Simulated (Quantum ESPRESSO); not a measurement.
Two runs for the Ti K edge of atom 1 in Ti6O (P-31m). Run A: Quantum ESPRESSO XSpectra, LDA, excited-electron core hole (neutral cell), 14-atom cell with 5.1 Å between holes, 5×5×3 k points, dipole transitions, Lorentzian half width 0.4 eV. Run B differs in one choice.

Energy from the energy zero of the input (xe0, at the border of filled and empty states); intensity scaled to a mean of 1 over the first 20 eV:

```csv
E (eV),A,B
-2.0,0.04,0.05
-1.5,0.05,0.06
-1.0,0.06,0.08
-0.5,0.11,0.14
0.0,0.28,0.31
0.5,0.45,0.47
1.0,0.41,0.44
1.5,0.29,0.33
2.0,0.24,0.28
2.5,0.24,0.28
3.0,0.26,0.30
3.5,0.29,0.34
4.0,0.36,0.41
4.5,0.48,0.52
5.0,0.53,0.59
5.5,0.60,0.65
6.0,0.66,0.68
6.5,0.60,0.68
7.0,0.53,0.68
7.5,0.60,0.73
8.0,0.63,0.79
8.5,0.74,0.88
9.0,0.91,0.97
9.5,1.00,1.06
10.0,1.09,1.14
10.5,1.23,1.21
11.0,1.28,1.27
11.5,1.35,1.32
12.0,1.34,1.36
12.5,1.38,1.40
13.0,1.51,1.43
13.5,1.52,1.46
14.0,1.58,1.48
14.5,1.57,1.49
15.0,1.56,1.50
15.5,1.51,1.50
16.0,1.64,1.50
16.5,1.64,1.50
17.0,1.68,1.49
17.5,1.59,1.47
18.0,1.54,1.45
18.5,1.72,1.43
19.0,1.50,1.40
19.5,1.30,1.37
20.0,1.14,1.35
20.5,1.26,1.33
21.0,1.30,1.30
21.5,1.16,1.29
22.0,1.18,1.27
22.5,1.12,1.26
23.0,1.14,1.24
23.5,1.09,1.23
24.0,1.11,1.23
24.5,1.11,1.22
25.0,1.07,1.22
25.5,1.07,1.22
26.0,1.03,1.22
26.5,1.10,1.22
27.0,0.99,1.23
27.5,0.98,1.23
28.0,1.04,1.24
28.5,1.08,1.26
29.0,1.18,1.27
29.5,1.31,1.29
30.0,1.31,1.30
30.5,1.29,1.32
31.0,1.45,1.33
31.5,1.42,1.34
32.0,1.46,1.36
```

**Question.** What was changed?
a) the k mesh of the spectrum
b) the volume of the cell
c) the broadening
d) the k mesh of the field

(c): run B changes the broadening from Lorentzian half width 0.4 eV to Lorentzian half width 0.47 eV up to 4 eV, rising linearly to 4 eV at 25 eV. The scaled spectrum changes by 10 % r.m.s. Another feature, at 15.8 eV (1.50), becomes the highest below 24 eV; the one at 18.6 eV is gone. Other settings could leave a like mark; this is the one that was changed.

Measured cost of this study's runs, whether or not they are used above (LDA, Ti6O, cutoff 47 Ry), on shared hosts:

| program | run | atoms | k-mesh | core hole | hardware | wall time |
| --- | --- | --- | --- | --- | --- | --- |
| Quantum ESPRESSO's pw.x | SCF | 7 | 6×6×6 | – | 4 MPI ranks of Arm Neoverse V1 | 68 s |
| Quantum ESPRESSO's pw.x | SCF | 14 | 6×6×3 | XCH | 4 MPI ranks of Arm Neoverse V1 | 3.9 min |
| Quantum ESPRESSO's xspectra.x | absorption spectrum | 14 | 5×5×3 | XCH | 4 MPI ranks of Arm Neoverse V1 | 5.9 min |
| Quantum ESPRESSO's xspectra.x | a stored spectrum broadened anew | 14 | 5×5×3 | XCH | 1 thread of Arm Neoverse V1 | 4.3 s |

Each time is that of one step. Some steps read the files of earlier runs, which need not all be listed here.

[Banner, clock and machine lines of the logs are left out without a mark of their own.]

[Logs are printed without paths, hosts, clocks, repeated set-up lines and the standing remarks that a program may print on its own settings, such as how far it seeks lower states.]

[Hosts, paths, dates, database ids (printed as entryN), source tags and the programs' standing remarks are cut or masked in the printed files.]

[Lists of maxima count a maximum above −3 eV only where it reaches 4 % of the highest in the window and stands out from its surroundings by 2 % of it (1.5 % where it reaches 55 %); shoulders and weaker maxima are passed over, and of the rest the first, up to two pre-edge ones and the few strongest are named.]

[This study's Quantum ESPRESSO runs used version 7.5.]
